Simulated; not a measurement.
# Quasi-harmonic thermodynamics of CaS (Oldhamite, Fm-3m)

Wanted: α(T), C_P(T) and B(T) of CaS (Oldhamite) in the quasi-harmonic approximation.

Measurements to reproduce:
- heat capacity C_P per formula unit 47.4 J/mol/K near room temperature (given in “High-Throughput Prediction of Finite-Temperature Properties using the Quasi-Harmonic Approximation”, 2016, arXiv:1603.06924)

Main program and level: unnamed code; DFT LDA, scalar-relativistic, plane waves, PAW.

The database entry behind the starting cell differs from later determinations by our own check (0.1 to 0.3 % short, probably kX units), so it need not match the best structure at ambient conditions.

**1. Starting point**

It takes space group Fm-3m (No. 225, cubic). Conventional cell: a = 5.686 Å, b = 5.686 Å, c = 5.686 Å, α = 90.00°, β = 90.00°, γ = 90.00°. Nearest to Ca lie 6 S at 2.84 Å. Nearest to S lie 6 Ca at 2.84 Å. Farther neighbours and most contacts between anions are not listed.

**2. Probe on a coarse mesh**

Before spending time, one coarse run tells the gap and the pressure of the starting cell.

The input, input.yaml:

```yaml
crystal:
  lattice:
    - [0.0, 2.843, 2.843]
    - [2.843, 0.0, 2.843]
    - [2.843, 2.843, 0.0]
  atoms:
    - { symbol: Ca, position: [0.0, 0.0, 0.0] }
    - { symbol: S, position: [0.5, 0.5, 0.5] }
kpoints:
  mp_grid: { grid: [6, 6, 6] }
hamiltonian:
  xc: lda
scf:
  occupations: { method: gaussian, width: 0.1 }
output:
  forces: true
  stress: true
  eigenvalues: true
```

Started as:

```bash
$ dft run input.yaml --threads 4 --pin off --max-ram 16384MiB --backend cpu --events-out ev --progress --plain --runs-dir out
```

Numbers of over 12 decimals in the logs are rounded to 6 here.

Log:

```text
Engine: dft, aarch64-unknown-linux-gnu
Pseudopotentials: kind: paw
Pseudopotential: Ca, paw, valence charge 10, recommended cutoff 420 eV (normal), Ca.paw
Pseudopotential: S, paw, valence charge 6, recommended cutoff 420 eV (normal), S.paw
Functional definition: SPW92
  exchange = slater_x
  correlation = pw_c
Crystal: 2 atoms, lattice volume = 45.958 Å³
Basis set: ecut = 420 eV, 893 PW (Γ)
Bands: 12, of which v1, the nominal top of the filled ones, is band 8 counted from 1 (7 counted from 0)
Symmetry: 48 space group operations
Space group: Fm-3m (ITA 225), of the structure as read, at distance tolerance 3.6e-5 Å
k-points: 16 of 216
Non-local potential: Ca, projectors of the file, l = 0: 3, l = 1: 2, l = 2: 2
Non-local potential: S, projectors of the file, l = 0: 2, l = 1: 2, l = 2: 2
PAW form: soft (Blöchl's): semilocal exchange-correlation on the pseudo side does not see the compensation charge
PAW frozen core: Ca, regenerated for the run's functional, and the local potential with it (the file was generated under x = pbe(κ = 0.804, μ = 0.219515), c = pbe(β = 0.066725))
PAW frozen core: S, regenerated for the run's functional, and the local potential with it (the file was generated under x = pbe(κ = 0.804, μ = 0.219515), c = pbe(β = 0.066725))
PAW one-centre angular grid: Ca, 110 points (default); XC on 64 Gauss nodes
PAW one-centre angular grid: S, 110 points (default); XC on 64 Gauss nodes
Initial density: superposition of atomic densities (neutral atoms: chi_scale 0, normalization atom), corrected by the library's trained network
Initial wavefunctions: pseudopotential atomic-orbital guess
Functional: x = slater, c = lda
SCF iter   1: F=—  HF=-2646.667740 eV  |F-HF|=—  |Δ(HF+E_count)|=         —  Δρ=5.77e-3  dr2=1.58e-2  ethr=1.77e-3  ⟨swp⟩=6.6  Hψ=1287  notcnv=0
preconditioner: auto → none  [insulator: Δε(μ)=2.050 eV  Ē_g=16.076 eV  σ=0.100 eV  W_gap=1.00  n_scr=14 (ndim 8)  ℏωp=20.5 eV  f_vac=0.000  D(μ)=0.00/eV (n_scr^D=0)  ε∞_Penn≈2.6]
SCF iter   2: F=—  HF=-2646.663451 eV  |F-HF|=—  |Δ(HF+E_count)|=   4.29e-3  Δρ=2.64e-3  dr2=1.53e-3  ethr=9.88e-5  ⟨swp⟩=2.1  Hψ=365  notcnv=0
SCF iter   3: F=—  HF=-2646.663100 eV  |F-HF|=—  |Δ(HF+E_count)|=   3.51e-4  Δρ=1.02e-3  dr2=3.29e-4  ethr=9.54e-6  ⟨swp⟩=2.8  Hψ=291  notcnv=0
SCF iter   4: F=—  HF=-2646.663025 eV  |F-HF|=—  |Δ(HF+E_count)|=   7.49e-5  Δρ=1.40e-4  dr2=6.18e-6  ethr=2.06e-6  ⟨swp⟩=1.9  Hψ=233  notcnv=0
SCF iter   5: F=—  HF=-2646.663025 eV  |F-HF|=—  |Δ(HF+E_count)|=   4.22e-7  Δρ=1.74e-5  dr2=4.43e-8  ethr=3.86e-8  ⟨swp⟩=2.0  Hψ=253  notcnv=0
SCF iter   6: F=-2646.663025 eV  HF=-2646.663025 eV  |F-HF|=1.04e-9  |Δ(HF+E_count)|=   9.61e-9  Δρ=2.20e-6  dr2=1.50e-9  ethr=2.77e-10  ⟨swp⟩=2.0  Hψ=651  notcnv=0
SCF 1 converged in 6 iterations: F = -2646.663025 eV  dr2 = 1.50e-9
  greatest PAW one-centre occupation: 0.996 electrons in one spin orbital (limit 2), on the Ca atom at site 0 (counted from 0), in its partial waves of l = 0
SCF converged after 6 iterations
Free energy (F): -2646.663025 eV
Harris-Foulkes:  -2646.663025 eV  (|F-HF|=1.04e-9)
Internal energy: -2646.663025 eV  (E = F + TS)
E sigma→0 (E₀):  -2646.663025 eV
Fermi energy:    6.859407 eV
--- Per-component energies (eV) ---
  E_band       = -136.125388
  E_kinetic    = 385.766369
  E_local      = -824.803297  (includes V_loc(G=0)·N_el)
  E_nonlocal   = 96.031413
  E_hartree    = 268.863204
  E_xc         = -232.785393
  E_vxc        = -259.455882  (∫ρ·V_xc dr)
  E_paw        = -1385.037590  (= ΣΔE_a)
  E_vpaw       = -71.389770  (= ΣTr[D̂ρ^β])
  E_aug_tail   = -0.000003  (compensation charges beyond the density's cutoff)
  E_ewald      = -955.134092
  E_core_change = 0.436363  (= ΣΔE_core)
  E_smearing   = -0.000000  (= −TS)
  E_closure    = -0.000000  (closes the sum)
  Σ components = -2646.663025   (vs F -2646.663025, Δ=0.00e0)
--- Forces (eV/Å), atoms counted from 1 ---
  atom   1  Ca    -0.00000000     0.00000000     0.00000000
  atom   2  S      0.00000000    -0.00000000    -0.00000000
  max |Σ_I F_I| component: 3.62e-30 eV/Å
--- Stress (GPa, compression-positive) ---
       -3.832144      -0.000000      -0.000000
        0.000000      -3.832144      -0.000000
       -0.000000       0.000000      -3.832144
  P = ⅓ Tr σ = -3.8321 GPa (-38.321 kbar)
--- Band table (eV; the first three rows and the last of 16) ---
  k-point 0: bands = [... 4 lower, -5.5294, 5.7897, 5.7897, 5.7897, 9.6921, 9.7542, 9.7542, 9.7542]
  k-point 1: bands = [... 4 lower, -5.3369, 4.6985, 5.4053, 5.4053, 9.7567, 10.1493, 10.1493, 10.9679]
  k-point 2: bands = [... 4 lower, -4.9185, 3.2158, 4.8267, 4.8267, 10.1245, 11.0899, 11.0899, 12.2894]
  k-point 15: bands = [... 4 lower, -4.7958, 3.6771, 4.3404, 4.3621, 9.2741, 11.5226, 11.5294, 12.1792]
```

The job ended after 0.87 s (4 threads of Arm Neoverse V1, shared host; peak memory 0.27 GiB).

The column dr2 measures how far the density is from self-consistency, as an energy; F and HF (Harris–Foulkes) agree once it is small.

This step gave:

| Item | Value |
| --- | --- |
| pressure | -3.832 GPa |
| gap on the k-mesh | 2.139 eV |
| volume per atom | 22.98 Å³ |

The start is under -3.8 GPa at this level and looks like an insulator or semiconductor on this mesh.

**3. Relaxation**

The vibrations must be taken about the equilibrium of this functional, not about the starting cell, so the structure is relaxed.

input.yaml, the sections that differ from step 2:

```yaml
kpoints:
  mp_grid: { grid: [8, 8, 8] }
scf:
  occupations: { method: gaussian, width: 0.02 }
relax:
  adjacent_minimum: "off"
  f_tol: 0.005
  max_steps: 80
  cell: { stress_tol: 0.05 }
# crystal, hamiltonian, output: as in step 2
```

Log:

```text
[...]
Crystal: 2 atoms, lattice volume = 45.958 Å³
Basis set: ecut = 420 eV, 893 PW (Γ)
Bands: 12, of which v1, the nominal top of the filled ones, is band 8 counted from 1 (7 counted from 0)
Symmetry: 48 space group operations
[...]
k-points: 29 of 512
[...]
SCF iter   1: F=—  HF=-2646.668593 eV  |F-HF|=—  |Δ(HF+E_count)|=         —  Δρ=5.78e-3  dr2=1.58e-2  ethr=1.77e-3  ⟨swp⟩=7.4  Hψ=2483  notcnv=0
[...]
SCF iter   6: F=-2646.663669 eV  HF=-2646.663669 eV  |F-HF|=1.59e-9  |Δ(HF+E_count)|=   1.08e-8  Δρ=2.59e-6  dr2=2.30e-9  ethr=3.24e-10  ⟨swp⟩=2.0  Hψ=1189  notcnv=0
SCF 1 converged in 6 iterations: F = -2646.663669 eV  dr2 = 2.30e-9
[...]
relax step   1: F+E_penalty+E_count = -2646.66366882 eV  Δ(F+E_penalty+E_count) = +0.000e0 eV  max|allowed force component| = 2.843e-30 eV/Å  Δτ_max = 0.0000 Å  P = -3.841 GPa  Ω = 45.958 Å³  (6 SCF iters, dr2 threshold 1.00e-7 eV, accepted)
Crystal: 2 atoms, lattice volume = 41.470 Å³
Basis set: ecut = 420 eV, 869 PW (Γ)
[...]
iter 1 solved again at ethr=5.21e-5 eV; its pass at ethr=3.10e-3 eV (dr2=8.34e-3 eV) is discarded
[...]
SCF iter   5: F=-2646.687251 eV  HF=-2646.687251 eV  |F-HF|=1.68e-8  |Δ(HF+E_count)|=   2.25e-7  Δρ=2.93e-5  dr2=1.04e-7  ethr=1.25e-9  ⟨swp⟩=3.2  Hψ=1422  notcnv=0
SCF 2 converged in 5 iterations: F = -2646.687251 eV  dr2 = 1.04e-7
relax step   2: F+E_penalty+E_count = -2646.68725081 eV  Δ(F+E_penalty+E_count) = -2.358e-2 eV  max|allowed force component| = 2.457e-30 eV/Å  Δτ_max = 0.0000 Å  P = +2.758 GPa  Ω = 41.470 Å³  energy of the carried Pulay correction = +1.836e-4 eV  (5 SCF iters, dr2 threshold 2.00e-7 eV, accepted)
Crystal: 2 atoms, lattice volume = 43.234 Å³
[...]
SCF iter   5: F=-2646.700315 eV  HF=-2646.700315 eV  |F-HF|=2.86e-9  |Δ(HF+E_count)|=   5.23e-8  Δρ=1.28e-5  dr2=2.19e-8  ethr=1.25e-9  ⟨swp⟩=5.0  Hψ=1686  notcnv=0
SCF 3 converged in 5 iterations: F = -2646.700315 eV  dr2 = 2.19e-8
relax step   3: F+E_penalty+E_count = -2646.70031476 eV  Δ(F+E_penalty+E_count) = -1.306e-2 eV  max|allowed force component| = 1.749e-29 eV/Å  Δτ_max = 0.0000 Å  P = -0.265 GPa  Ω = 43.234 Å³  energy of the carried Pulay correction = +1.092e-4 eV  (5 SCF iters, dr2 threshold 2.00e-7 eV, accepted)
[...]
relax step   4: F+E_penalty+E_count = -2646.70046218 eV  Δ(F+E_penalty+E_count) = -1.474e-4 eV  max|allowed force component| = 2.751e-30 eV/Å  Δτ_max = 0.0000 Å  P = -0.015 GPa  Ω = 43.074 Å³  energy of the carried Pulay correction = +1.158e-4 eV  (4 SCF iters, dr2 threshold 1.75e-7 eV, accepted)
[...]
SCF iter   1: F=—  HF=-2646.700363 eV  |F-HF|=—  |Δ(HF+E_count)|=         —  Δρ=3.52e-5  dr2=9.69e-8  ethr=8.64e-7  ⟨swp⟩=2.5  Hψ=3330  notcnv=0
eigensolver tolerance schedule: the retry pair's looser diagonalisation over-reported the residual by 1425.16 of it (diagonalisation noise at 0.66 of the residual, at the tolerance the schedule requests for it); recorded, not acted on — ethr = c·dr2/N_el stays at c = 1.0e-1
[...]
SCF iter   2: F=—  HF=-2646.700361 eV  |F-HF|=—  |Δ(HF+E_count)|=   1.88e-6  Δρ=1.91e-5  dr2=4.78e-8  ethr=6.05e-10  ⟨swp⟩=2.5  Hψ=602  notcnv=0
[...]
SCF iter   6: F=-2646.700361 eV  HF=-2646.700361 eV  |F-HF|=1.82e-12  |Δ(HF+E_count)|=  2.73e-12  Δρ=5.95e-8  dr2=1.60e-12  ethr=1.00e-12  ⟨swp⟩=5.6  Hψ=1303  notcnv=0
SCF 5 converged in 6 iterations: F = -2646.700361 eV  dr2 = 1.60e-12
relax step   5: F+E_penalty+E_count = -2646.70036133 eV  Δ(F+E_penalty+E_count) = +1.009e-4 eV  max|allowed force component| = 1.791e-30 eV/Å  Δτ_max = 0.0000 Å  P = -0.016 GPa  Ω = 43.074 Å³  stress off target by 1.61e-2 GPa  SCF on the basis re-selected at this cell (its energy is not comparable with the rows above)  (6 SCF iters)
basis re-selected at this cell: Δ(F+E_penalty+E_count) = +1.009e-4 eV, ΔP = -0.001 GPa vs the last step (what re-selecting the basis moved, of the pressure what is left beyond the Pulay correction that the steps carried, after the strain that the cell walked since its last selection, with what the two solves' SCF thresholds leave and, on support functions, any second-order correction that the steps lacked; it is no m [...]
SCF converged after 6 iterations
Free energy (F): -2646.700361 eV
[...]
Internal energy: -2646.700361 eV  (E = F + TS)
E sigma→0 (E₀):  -2646.700361 eV
Fermi energy:    7.477211 eV
[...]
--- Stress (GPa, compression-positive) ---
       -0.016114      -0.000000      -0.000000
       -0.000000      -0.016114       0.000000
       -0.000000      -0.000000      -0.016114
  P = ⅓ Tr σ = -0.0161 GPa (-0.161 kbar)
--- Band table (eV; the first three rows and the last of 29) ---
  k-point 0: bands = [... 4 lower, -5.0526, 6.4900, 6.4900, 6.4900, 10.4278, 10.4278, 10.4278, 10.8151]
  k-point 1: bands = [... 4 lower, -4.9213, 5.7553, 6.2195, 6.2195, 10.4700, 10.6813, 10.6813, 11.5943]
  k-point 2: bands = [... 4 lower, -4.5872, 4.4725, 5.7037, 5.7037, 10.6189, 11.3209, 11.3209, 12.7388]
  k-point 28: bands = [... 4 lower, -4.1821, 4.5347, 4.5347, 4.7503, 11.1982, 11.1982, 12.5111, 13.0642]
--- Relaxed structure (4 steps of the walk, 4 accepted, 1 SCFs on fresh bases) ---
  F+E_penalty+E_count = -2646.70036133 eV   max|allowed force component| = 1.791e-30 eV/Å   (the final SCF, on the basis selected at the relaxed cell)
  cell:  # Å, volume = 43.0738 Å³
    - [0, 2.782239, 2.782239]
    - [2.782239, 0, 2.782239]
    - [2.782239, 2.782239, 0]
  atoms:
    - { symbol: Ca, position: [0, 0, 0] }
    - { symbol: S, position: [0.5, 0.5, 0.5] }
```

Elapsed: 1.8 s, on 4 threads; peak memory 0.3 GiB; 5.8 s of CPU time.

Relaxation path:

```tsv
step	energy less that of the first step (eV)	largest force component (eV/Å)	pressure (GPa)	volume (Å³)
1	0.0000	0.0000	-3.84	45.96
2	-0.0236	0.0000	2.76	41.47
3	-0.0366	0.0000	-0.26	43.23
4	-0.0368	0.0000	-0.02	43.07
5*	-0.0367	0.0000	-0.02	43.07
```

Relaxation steps marked * repeat the geometry before them on a plane-wave basis chosen anew for their cell, so energy and pressure can jump there.

The run keeps the 48 symmetry operations that it works with, so distortions that break them were not tested.

```tsv
conventional cell, symmetrised	before	after	change
a (Å)	5.686	5.564	-2.1 %
b (Å)	5.686	5.564	-2.1 %
c (Å)	5.686	5.564	-2.1 %
volume (Å³/atom)	22.98	21.54	-6.3 %
```

Final coordinates:

```
Ca S
1.0
     0.00000    2.78224    2.78224
     2.78224    0.00000    2.78224
     2.78224    2.78224    0.00000
Ca S
1 1
Direct
  0.00000 0.00000 0.00000
  0.50000 0.50000 0.50000
```

Numbers from this step:

* pressure: -0.01611 GPa
* gap on the k-mesh: 1.974 eV
* volume per atom: 21.54 Å³

The relaxation ends with a pressure of -0.02 GPa.

**4. Tight relaxation**

The thresholds are tightened for a last relaxation ahead of the phonons, and where mesh or smearing change with them the cell follows.

input.yaml, the sections that differ from step 3:

```yaml
crystal:
  lattice:
    - [0.0, 2.7822386682, 2.7822386682]
    - [2.7822386682, 0.0, 2.7822386682]
    - [2.7822386682, 2.7822386682, 0.0]
  atoms:
    - { symbol: Ca, position: [0.0, 0.0, 0.0] }
    - { symbol: S, position: [0.5, 0.5, 0.5] }
scf:
  occupations: { method: fixed }
relax:
  adjacent_minimum: "off"
  f_tol: 0.001
  max_steps: 60
  cell: { stress_tol: 0.01 }
# kpoints, hamiltonian, output: as in step 3
```

Log:

```text
[...]
Crystal: 2 atoms, lattice volume = 43.074 Å³
Basis set: ecut = 420 eV, 869 PW (Γ)
Bands: 12, of which v1, the nominal top of the filled ones, is band 8 counted from 1 (7 counted from 0)
Symmetry: 48 space group operations
[...]
k-points: 29 of 512
[...]
k-point 28: bands = [... 4 lower, -4.1785, 4.5383, 4.5383, 4.7537, 11.2028, 11.2028, 12.5165, 13.0701]
--- Relaxed structure (2 steps of the walk, 2 accepted, 1 SCFs on fresh bases) ---
[...]
cell:  # Å, volume = 43.0573 Å³
    - [0, 2.781884, 2.781884]
    - [2.781884, 0, 2.781884]
    - [2.781884, 2.781884, 0]
  atoms:
    - { symbol: Ca, position: [0, 0, 0] }
    - { symbol: S, position: [0.500000, 0.500000, 0.500000] }
[key lines of the parts left out:]
SCF converged after 7 iterations
Free energy (F): -2646.700362 eV
Fermi energy:    6.494333 eV
P = ⅓ Tr σ = 0.0097 GPa (0.097 kbar)
```

Run time: 1.1 s. Hardware: 4 threads; peak memory 0.29 GiB; 3.4 s of CPU time.

Little changed from the start: no atom moved by 0.005 Å and no cell edge by 0.1 %.

This step gave:

- pressure: 0.009720 GPa
- gap on the k-mesh: 1.973 eV
- volume per atom: 21.53 Å³

The residual pressure is 0.0097 GPa, small enough for phonons.

(Part 1 of 3 ends here.)

[Logs are printed without paths, hosts, clocks, repeated set-up lines and the standing remarks that a program may print on its own settings, such as how far it seeks lower states.]

[Hosts, paths, dates, database ids (printed as entryN), source tags and the programs' standing remarks are cut or masked in the printed files.]

[A step with changed settings may run another functional than the one named; its input shows which.]
